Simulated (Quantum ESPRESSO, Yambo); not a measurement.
# Excitons of PbI2 (P-3m1) on ever denser meshes, part 3 of 3

Wanted: excitons and ε₂ of PbI2 (P-3m1), with cost.

Quantum ESPRESSO 7.5 and Yambo 5.3.0; PBE and many-body steps on it, plane waves. Known limits of the many-body steps: not at the basis limit; no spin-orbit coupling in some runs; coarse k mesh; bindings not settled in the k mesh.

So far. Step 8 (Empty states on the mesh, 3×3×4 mesh, 114 bands): On this mesh the gap is 1.436 eV. Step 10 (k mesh (3×3×4)): The lowest state lies at 1.879 eV, 0.385 eV under the direct gap.

## (11) Empty states on the mesh, 6×6×4 mesh, 114 bands

This step: Quantum ESPRESSO 7.5; DFT, PBE with spin-orbit coupling, plane waves, norm-conserving pseudopotentials.

Contents of pw.in:

```
&control
  calculation = 'nscf'
  prefix = 'x'
  outdir = 'o'
  pseudo_dir = 'pseudo'
/
&system
  ibrav = 0
  nat = 3
  ntyp = 2
  ecutwfc = 76.0
  nbnd = 114
  force_symmorphic = .true.
  noncolin = .true.
  lspinorb = .true.
/
&electrons
  conv_thr = 1e-9
  electron_maxstep = 80
  diago_full_acc = .true.
  diago_thr_init = 5e-6
/
ATOMIC_SPECIES
  Pb 207.2 Pb.upf
  I 126.9 I.upf
CELL_PARAMETERS angstrom
  4.5550000000 0.0000000000 0.0000000000
  -2.2775000000 3.9447457142 0.0000000000
  0.0000000000 0.0000000000 6.9770000000
ATOMIC_POSITIONS crystal
  Pb 0.0000000000 0.0000000000 0.0000000000
  I 0.3333333333 0.6666666667 0.2650000000
  I 0.6666666667 0.3333333333 0.7350000000
K_POINTS automatic
  6 6 4 0 0 0
```

The run is started by

```
> OMP_NUM_THREADS=1 mpirun -n 4 pw.x -nk 4 -in pw.in > pw.out
```

The log of the run:

```text
[banner, memory and clock lines left out]
Program PWSCF v.7.5 starts

     Atomic positions and unit cell read from directory:
     o/x.save/

     Message from routine setup:
     using ibrav=0 with symmetry is DISCOURAGED, use correct ibrav instead

     G-vector sticks info

     bravais-lattice index     =            0
     lattice parameter (alat)  =       8.6077  a.u.
     unit-cell volume          =     846.0046 (a.u.)^3
     number of atoms/cell      =            3
     number of atomic types    =            2
     number of electrons       =        56.00
[...]
[... 3 further rows ...]
[...]
27.2603  27.2606

          k = 0.0000 0.0000-0.3264 (  9468 PWs)   bands (ev):

  -132.4509-132.4509 -90.8872 -90.8872 -68.5580 -68.5580 -68.5568 -68.5568
[...]
14.8960  14.8960  16.3194  16.3194  16.3319  16.3319  16.5606  16.5606
     [... 3 further rows ...]
    26.6527  26.6527  26.9455  26.9455  27.0231  27.0231  27.6612  27.6612
    27.7598  27.7601

          k = 0.0000 0.1925 0.0000 (  9437 PWs)   bands (ev):

     [... further k-points ...]

     highest occupied, lowest unoccupied level (ev):     6.1244    7.5602

     XML data file, pseudopotentials, collected wavefunctions
```

Run time: 1.8 min. Hardware: 4 MPI ranks of Arm Neoverse V2, shared host; peak memory 1 GiB; 7 min of CPU time.

This step gave:

| Item | Value |
| --- | --- |
| gap | 1.436 eV |
| k of the valence top | 0, 0, -0.5 |
| k of the conduction bottom | 0, 0, -0.5 |
| least direct gap | 1.436 eV |
| k points computed | 24 |
| lowest point of the top converged band, above the valence top | 18.98 eV |

On this mesh the gap is 1.436 eV.

## (12) Conversion and set-up

This step: Yambo 5.3.0; conversion and set-up on PBE with spin-orbit coupling, plane waves, norm-conserving pseudopotentials.

The run is started by

```
> (cd o/x.save; p2y > p2y.log; mv SAVE ../..); yambo > setup.log
```

The log of the run:

```text
 Yambo, version 5.3.0

 [02] CORE Variables Setup
 =========================

  [02.01] Unit cells
  ==================

  Cell kind             :  HCP
  Atoms in the cell     :  Pb  I
  number of Pb atoms    :  1
  number of I  atoms    :  2

  List of atomic masses
  Mass of Pb    :  207.2000
  Mass of I     :  126.9000

  List of atomic coordinates    : [cc]
  Pb1       :  0.000000  0.000000  0.000000  order 1
  I1       : -0.43039E-09   4.9697       3.4939      order 2
  I2       :  4.303851  2.484830  9.690695  order 3

[...]
Q [ 1]         [rlu]:  0.000000  0.000000  0.000000
 Q [ 2]         [rlu]:  0.000000  0.000000  0.250000
 Q [ 3]         [rlu]:  0.000000  0.000000 -0.500000
[...]
Q [ 8]         [rlu]:  0.30842E-17  0.33333      0.25000
 Q [ 9]         [rlu]:  0.30842E-17  0.33333     -0.50000
 Q [10]         [rlu]: -0.46263E-17 -0.50000       0.0000
     [... 12 further rows ...]
 Q [23]         [rlu]:  0.30842E-17  0.33333     -0.25000
 Q [24]         [rlu]: -0.166667  0.500000 -0.250000

  [03.01] X indexes
  =================

   [03.01.01] Sigma indexes
   ========================

 [06] Game Over & Game summary
```

## (13) k mesh (6×6×4)

This step: Bethe-Salpeter equation on PBE with a scissors shift with spin-orbit coupling, plane waves, norm-conserving pseudopotentials.

Contents of bse7.in:

```
optics
bss
bse
em1s
dipoles
rim_cut
RandQpts= 1000000
RandGvec= 1 RL
Chimod= "HARTREE"
BSKmod= "SEX"
BSEmod= "resonant"
BSSmod= "d"
BSENGexx= 20 Ry
BSENGBlk= 4 Ry
% BSEQptR
 1 | 1 |
%
% BSEBands
 51 | 58 |
%
% BEnRange
 0 | 4 | eV
%
% BDmRange
 0.1 | 0.1 | eV
%
BEnSteps= 81
% BLongDir
 1 | 0 | 0 |
%
% BndsRnXs
 29 | 114 |
%
NGsBlkXs= 4 Ry
% LongDrXs
 1 | 1 | 1 |
%
% KfnQP_E
 0.828 | 1.0 | 1.0 |
%
WRbsWF
FFTGvecs= 34 Ry
```

The run is started by

```
> OMP_NUM_THREADS=2 mpirun -n 2 yambo -F bse7.in -J bse7 -C bse7 > bse7.log
```

The log of the run:

```text
 Yambo, version 5.3.0

 [02] CORE Variables Setup
 =========================

  [... cell, symmetries and grids as in the set-up ...]

  [02.05] Energies & Occupations
  ==============================

  [X] === General ===
  [X] Electronic Temperature                        :  0.000000  0.000000 [eV K]
  [X] Bosonic    Temperature                        :  0.000000  0.000000 [eV K]
  [X] Finite Temperature mode                       : no
  [X] El. density                                   :  0.44670E+24 [cm-3]
  [X] Fermi Level                                   :  6.124442 [eV]

  [X] === Gaps and Widths ===
  [X] Conduction Band Min                           :  1.435792 [eV]
  [X] Valence Band Max                              :  0.000000 [eV]
  [X] Filled Bands                                  :   56
  [X] Empty Bands                                   :   57  114
  [X] Direct Gap                                    :  1.435792 [eV]
  [X] Direct Gap localized at k                     :  3
  [X] Indirect Gap                                  :  1.435792 [eV]
  [X] Indirect Gap between kpts                     :  3  3
  [X] Last valence band width                       :  0.786716 [eV]
  [X] 1st conduction band width                     :  2.003242 [eV]

 [03] Transferred momenta grid and indexing
 ==========================================

 [BZ sampling] Q-grid is User defined and/or read from the database

 IBZ Q-points                                      :  24
 BZ  Q-points                                      :  144

 K/Q-points units:
 rlu = crystal or reduced units; cc = cartesian coordinates; iku = interal k-units

 Q [ 1]         [rlu]:  0.000000  0.000000  0.000000
 Q [ 2]         [rlu]:  0.000000  0.000000  0.250000
[...]
X matrix size                                    :  123
  X band range                                     :   29  114
  X e/h energy range                               : -1.000000 -1.000000 [eV]
  X Time ordering                                  : T
  X Hxc Kernel                                     : HARTREE
  X Drude frequency                                :  0.000000  0.000000
  X poles                                          :  100.0000 [o/o]
  RL vectors in the sum                            :  2815
  [r,Vnl] included                                 : yes
  Field direction                                  :  0.577350E-5  0.577350E-5  0.577350E-5
  BZ energy Double Grid                            : no
  BZ energy DbGd points                            : 0
  BZ Q point size factor                           : -1.000000
  X Optical Averaged directions                    : none

 [08] Bethe Salpeter Equation driver
 ===================================

  [08.01] Bethe Salpeter Equation @q1
  ===================================

   [08.01.01] Transition pre-analysis @q1
   ======================================

   [08.01.02] Transition Groups build-up @q1
   =========================================

   [BSK] Transition groups (total):   48
   [BSK] Size (resonant):  1728
   [BSK]         (total):  1728
   [BSK] N. of matrices :  1

   [08.01.03] Loading Dipoles @q1
   ==============================

   [08.01.04] Independent Particles properties @q1
   ===============================================

   ==========================================================

   [BSE] Exchange components :  1279
   [BSE] Correlation components :   123   615

    [08.01.05.01] Screened interaction header I/O
    =============================================

    [08.01.05.02] Main kernel loop
    ==============================

    [08.01.05.03] Wave-Function Phases
    ==================================

    [BSE] WF phases found       :  52.08333 [o/o]

   [08.01.06] BSE solver(s) @q1
   ============================

   [08.01.07] Diago Solver @q1
   ===========================

 [11] Game Over & Game summary
```

This step gave:

* transitions in the window: 1728
* direct gap of the transition levels: 2.264 eV
* lowest state: 2.034 eV
* first strong exciton (over a fiftieth of the strongest listed): 2.037 eV
* binding of the lowest state below the direct gap: 0.2300 eV
* Coulomb term of one mesh cell: 0.2373 eV

The binding is 0.97 times the screened Coulomb term of one mesh cell (0.24 eV), so it is not shown settled.

The lowest state lies at 2.034 eV, 0.230 eV under the direct gap.

The window of bands is narrower than in the first exciton run, so this row is not like for like with it.

## (14) Empty states on the mesh, 9×9×6 mesh, 114 bands

This step: Quantum ESPRESSO 7.5; DFT, PBE with spin-orbit coupling, plane waves, norm-conserving pseudopotentials.

pw.in, as its differences from that of step 11:

```diff
@@ -34,2 +34,2 @@
 K_POINTS automatic
-  6 6 4 0 0 0
+  9 9 6 0 0 0
```

The run is started by

```
> OMP_NUM_THREADS=1 mpirun -n 4 pw.x -nk 4 -in pw.in > pw.out
```

The log of the run:

```text
[banner, memory and clock lines left out]
Program PWSCF v.7.5 starts

     Atomic positions and unit cell read from directory:
     o/x.save/

     Message from routine setup:
     using ibrav=0 with symmetry is DISCOURAGED, use correct ibrav instead

     G-vector sticks info

     bravais-lattice index     =            0
     lattice parameter (alat)  =       8.6077  a.u.
     unit-cell volume          =     846.0046 (a.u.)^3
     number of atoms/cell      =            3
     number of atomic types    =            2
     number of electrons       =        56.00
[...]
[... 3 further rows ...]
[...]
26.7625  26.7625

          k = 0.0000 0.0000 0.2176 (  9444 PWs)   bands (ev):

  -132.4509-132.4509 -90.8872 -90.8872 -68.5580 -68.5580 -68.5568 -68.5568
[...]
15.0135  15.0135  15.5984  15.5984  15.6164  15.6164  16.1628  16.1628
     [... 3 further rows ...]
    26.2013  26.2013  26.3588  26.3589  26.3749  26.3749  26.7353  26.7353
    27.4826  27.4827

          k = 0.0000 0.0000-0.3264 (  9468 PWs)   bands (ev):

     [... further k-points ...]

     highest occupied, lowest unoccupied level (ev):     6.1244    7.5602

     XML data file, pseudopotentials, collected wavefunctions
```

Elapsed: 4.4 min, on 4 MPI ranks; peak memory 1 GiB.

This step gave:

```yaml
gap: 1.436 eV
k_of_the_valence_top: 0, 0, -0.5
k_of_the_conduction_bottom: 0, 0, -0.5
least_direct_gap: 1.436 eV
k_points_computed: 62
lowest_point_of_the_top_converged_band_above_the_valence_top: 18.78 eV
```

On this mesh the gap is 1.436 eV.

## (15) Conversion and set-up

This step: Yambo 5.3.0; conversion and set-up on PBE with spin-orbit coupling, plane waves, norm-conserving pseudopotentials.

The run is started by

```
> (cd o/x.save; p2y > p2y.log; mv SAVE ../..); yambo > setup.log
```

The log of the run:

```text
 Yambo, version 5.3.0

 [02] CORE Variables Setup
 =========================

  [02.01] Unit cells
  ==================

  Cell kind             :  HCP
  Atoms in the cell     :  Pb  I
  number of Pb atoms    :  1
  number of I  atoms    :  2

  List of atomic masses
  Mass of Pb    :  207.2000
  Mass of I     :  126.9000

  List of atomic coordinates    : [cc]
  Pb1       :  0.000000  0.000000  0.000000  order 1
  I1       : -0.43039E-09   4.9697       3.4939      order 2
  I2       :  4.303851  2.484830  9.690695  order 3

[...]
Q [ 1]         [rlu]:  0.000000  0.000000  0.000000
 Q [ 2]         [rlu]:  0.000000  0.000000  0.166667
 Q [ 3]         [rlu]:  0.000000  0.000000  0.333333
[...]
Q [ 8]         [rlu]:  0.10281E-17  0.11111     -0.50000
 Q [ 9]         [rlu]:  0.20561E-17  0.22222       0.0000
 Q [10]         [rlu]:  0.20561E-17  0.22222      0.16667
     [... 38 further rows ...]
 Q [49]         [rlu]:  0.10281E-17  0.11111     -0.16667
 Q [50]         [rlu]:  0.10281E-17  0.11111     -0.33333

 Remaining 12 points informations can be written running with -fatlog

  [03.01] X indexes
  =================

   [03.01.01] Sigma indexes
   ========================

 [06] Game Over & Game summary
```

## (16) k mesh (9×9×6)

This step: Bethe-Salpeter equation on PBE with a scissors shift with spin-orbit coupling, plane waves, norm-conserving pseudopotentials.

bse9.in, as its differences from bse7.in of step 13:

```diff
@@ -18,3 +18,3 @@
 % BSEBands
- 51 | 58 |
+ 53 | 58 |
 %
```

The run is started by

```
> OMP_NUM_THREADS=2 mpirun -n 2 yambo -F bse9.in -J bse9 -C bse9 > bse9.log
```

The log of the run:

```text
 Yambo, version 5.3.0

 [02] CORE Variables Setup
 =========================

  [... cell, symmetries and grids as in the set-up ...]

  [02.05] Energies & Occupations
  ==============================

  [X] === General ===
  [X] Electronic Temperature                        :  0.000000  0.000000 [eV K]
  [X] Bosonic    Temperature                        :  0.000000  0.000000 [eV K]
  [X] Finite Temperature mode                       : no
  [X] El. density                                   :  0.44670E+24 [cm-3]
[...]
[08.01.04] Independent Particles properties @q1
   ===============================================

   ==========================================================

   [BSE] Exchange components :  1279
   [BSE] Correlation components :   123   615

    [08.01.05.01] Screened interaction header I/O
    =============================================

    [08.01.05.02] Main kernel loop
    ==============================

    [08.01.05.03] Wave-Function Phases
    ==================================

    [BSE] WF phases found       :  66.08423 [o/o]

   [08.01.06] BSE solver(s) @q1
   ============================

   [08.01.07] Diago Solver @q1
   ===========================

 [11] Game Over & Game summary
```

This step gave:

```yaml
transitions_in_the_window: 3888
direct_gap_of_the_transition_levels: 2.264 eV
lowest_state: 2.101 eV
first_strong_exciton_over_a_fiftieth_of_the_strongest_listed: 2.103 eV
binding_of_the_lowest_state_below_the_direct_gap: 0.1626 eV
coulomb_term_of_one_mesh_cell: 0.1607 eV
```

The binding is 1.0 times the screened Coulomb term of one mesh cell (0.16 eV), so it is not shown settled.

The lowest state lies at 2.101 eV, 0.163 eV under the direct gap.

The window of bands is narrower than in the first exciton run, so this row is not like for like with it.

## (17) Spectrum in a wider window

Contents of bse10.in:

```
optics
bss
bse
em1s
dipoles
rim_cut
RandQpts= 1000000
RandGvec= 1 RL
Chimod= "HARTREE"
BSKmod= "SEX"
BSEmod= "resonant"
BSSmod= "h"
BSENGexx= 20 Ry
BSENGBlk= 4 Ry
% BSEQptR
 1 | 1 |
%
% BSEBands
 53 | 62 |
%
% BEnRange
 0 | 7 | eV
%
% BDmRange
 0.1 | 0.1 | eV
%
BEnSteps= 141
% BLongDir
 1 | 0 | 0 |
%
% BndsRnXs
 29 | 114 |
%
NGsBlkXs= 4 Ry
% LongDrXs
 1 | 1 | 1 |
%
% KfnQP_E
 0.828 | 1.0 | 1.0 |
%
BSHayTrs= -0.02
FFTGvecs= 34 Ry
```

The run is started by

```
> OMP_NUM_THREADS=2 mpirun -n 2 yambo -F bse10.in -J bse10,bse9_W -C bse10 > bse10.log
```

The log of the run:

```text
 Yambo, version 5.3.0

 [02] CORE Variables Setup
 =========================

  [... cell, symmetries and grids as in the set-up ...]

  [02.05] Energies & Occupations
  ==============================

  [X] === General ===
  [X] Electronic Temperature                        :  0.000000  0.000000 [eV K]
  [X] Bosonic    Temperature                        :  0.000000  0.000000 [eV K]
  [X] Finite Temperature mode                       : no
  [X] El. density                                   :  0.44670E+24 [cm-3]
[...]
[08.01.06] BSE solver(s) @q1
   ============================

   [08.01.07] Haydock Solver in the optics basis @q1 using the hermitian scheme
   ============================================================================

   Accuracy (requested)      : -0.020000 [o/o]

   [WARNING] [EPS_extend] Possible inaccuracy in the EPS prolungation

   [WARNING] [EPS_extend] Possible inaccuracy in the EPS prolungation

   [WARNING] [EPS_extend] Possible inaccuracy in the EPS prolungation

   [WARNING] [EPS_extend] Possible inaccuracy in the EPS prolungation

   [WARNING] [EPS_extend] Possible inaccuracy in the EPS prolungation
   Iterations                :   57

 [11] Game Over & Game summary
```

This step gave:

| Quantity | Value |
| --- | --- |
| transitions in the window | 11664 |
| direct gap of the transition levels | 2.264 eV |

The ε₂ has structure finer than the step of the table below, so its rows give means over 0.2 eV, whole bins alone (the curve runs from 0 to 7 eV). Peaks (eV: height): BSE 2.45: 8.89, 3.20: 10.4, 4.05: 9.47; no electron-hole interaction 3.95: 9.78, 4.35: 8.31.

Field along x; broadening 0.1 eV; transition window only. Limits: finite bands, cutoff and mesh; exciton not shown settled in the k mesh. The ε₂ by photon energy; means over each step:

| photon energy (eV) | BSE | no electron-hole interaction |
| --- | --- | --- |
| 0.2 | 0.0805 | 0.0530 |
| 0.4 | 0.0934 | 0.0596 |
| 0.6 | 0.110 | 0.0677 |
| 0.8 | 0.132 | 0.0777 |
| 1.0 | 0.162 | 0.0904 |
| 1.2 | 0.205 | 0.107 |
| 1.4 | 0.274 | 0.129 |
| 1.6 | 0.395 | 0.162 |
| 1.8 | 0.679 | 0.213 |
| 2.0 | 1.83 | 0.318 |
| 2.2 | 3.53 | 0.661 |
| 2.4 | 6.91 | 1.09 |
| 2.6 | 7.68 | 1.82 |
| 2.8 | 7.02 | 3.91 |
| 3.0 | 8.53 | 4.50 |
| 3.2 | 10.1 | 5.78 |
| 3.4 | 9.53 | 7.07 |
| 3.6 | 9.15 | 8.12 |
| 3.8 | 7.78 | 9.29 |
| 4.0 | 8.54 | 9.20 |
| 4.2 | 8.08 | 7.39 |
| 4.4 | 6.50 | 8.08 |
| 4.6 | 5.51 | 7.83 |
| 4.8 | 4.55 | 7.13 |
| 5.0 | 3.67 | 6.90 |
| 5.2 | 2.58 | 6.50 |
| 5.4 | 1.68 | 6.13 |
| 5.6 | 0.992 | 5.66 |
| 5.8 | 0.614 | 3.77 |
| 6.0 | 0.423 | 2.40 |
| 6.2 | 0.273 | 1.42 |
| 6.4 | 0.201 | 0.883 |
| 6.6 | 0.149 | 0.551 |
| 6.8 | 0.114 | 0.364 |

## (18) The runs together

| run | mesh | transitions | broadening (eV) | direct gap (eV) | lowest state (eV) | binding (eV) | mesh cell's term (eV) | tallest peak (eV) | height |
| --- | --- | --- | --- | --- | --- | --- | --- | --- | --- |
| excitons | 3×3×2 | 288 | 0.1 | 2.264 | 1.869 | 0.395 | 0.405 | 2.90 | 19.1 |
| k mesh (3×3×4) | 3×3×4 | 576 | 0.1 | 2.264 | 1.879 | 0.385 | 0.338 | 2.35 | 16.8 |
| k mesh (6×6×4) | 6×6×4 | 1728 | 0.1 | 2.264 | 2.034 | 0.230 | 0.237 | 2.55 | 12.9 |
| k mesh (9×9×6) | 9×9×6 | 3888 | 0.1 | 2.264 | 2.101 | 0.163 | 0.161 | 2.50 | 8.95 |
| spectrum in a wider window | 9×9×6 | 11664 | 0.1 | 2.264 | - | - | - | 3.20 | 10.4 |

## (19) What came out

| Quantity | Value |
| --- | --- |
| excitons | lowest state 1.869 eV (not settled in the k mesh) |
| k mesh (3×3×4) | lowest state 1.879 eV (not settled in the k mesh) |
| k mesh (6×6×4) | lowest state 2.034 eV (not settled in the k mesh) |
| k mesh (9×9×6) | lowest state 2.101 eV (not settled in the k mesh) |
| spectrum in a wider window | tallest peak 3.2 eV |

On the 3×3×2 mesh the lowest exciton lies at 1.869 eV, 0.395 eV below the direct gap; one cell of the mesh carries a screened Coulomb term of 0.41 eV by a cubic estimate, rough for this lattice, so this binding is not shown settled. That state is dark or weak; the first strong one lies at 1.877 eV. Bindings below are those of the lowest state. k mesh (3×3×4), against «excitons (3×3×2)»: the lowest state moves by +0.010 eV. k mesh (6×6×4), against «k mesh (3×3×4)»: the lowest state moves by +0.155 eV (keys changed: BSEBands, the mesh and the band window). k mesh (9×9×6), against «k mesh (6×6×4)»: the lowest state moves by +0.067 eV (keys changed: BSEBands, the mesh and the band window). Spectrum in a wider window, against «k mesh (9×9×6)»: the tallest peak goes from 2.50 eV to 3.20 eV (keys changed: BSEBands, BSSmod, BEnRange, BSHayTrs, BEnSteps and the band window). Lines within a few meV of each other can be one level split by numerical noise, or distinct levels. Screening is static and electronic alone, and only transitions inside the band window count. The 3×3×2 mesh is coarse for this cell, which bears on the long-range parts of exchange and screening.

[Paths, hosts, dates, memory and timing lines, banners, echoed tables and standing remarks are left out of the program output.]

[Logs are printed without paths, hosts, clocks, repeated set-up lines and the standing remarks that a program may print on its own settings, such as how far it seeks lower states.]

[Runs of the session that timed out or met a known fault of the program may be left out.]

[Hosts, paths, dates, database ids (printed as entryN), source tags and the programs' standing remarks are cut or masked in the printed files.]
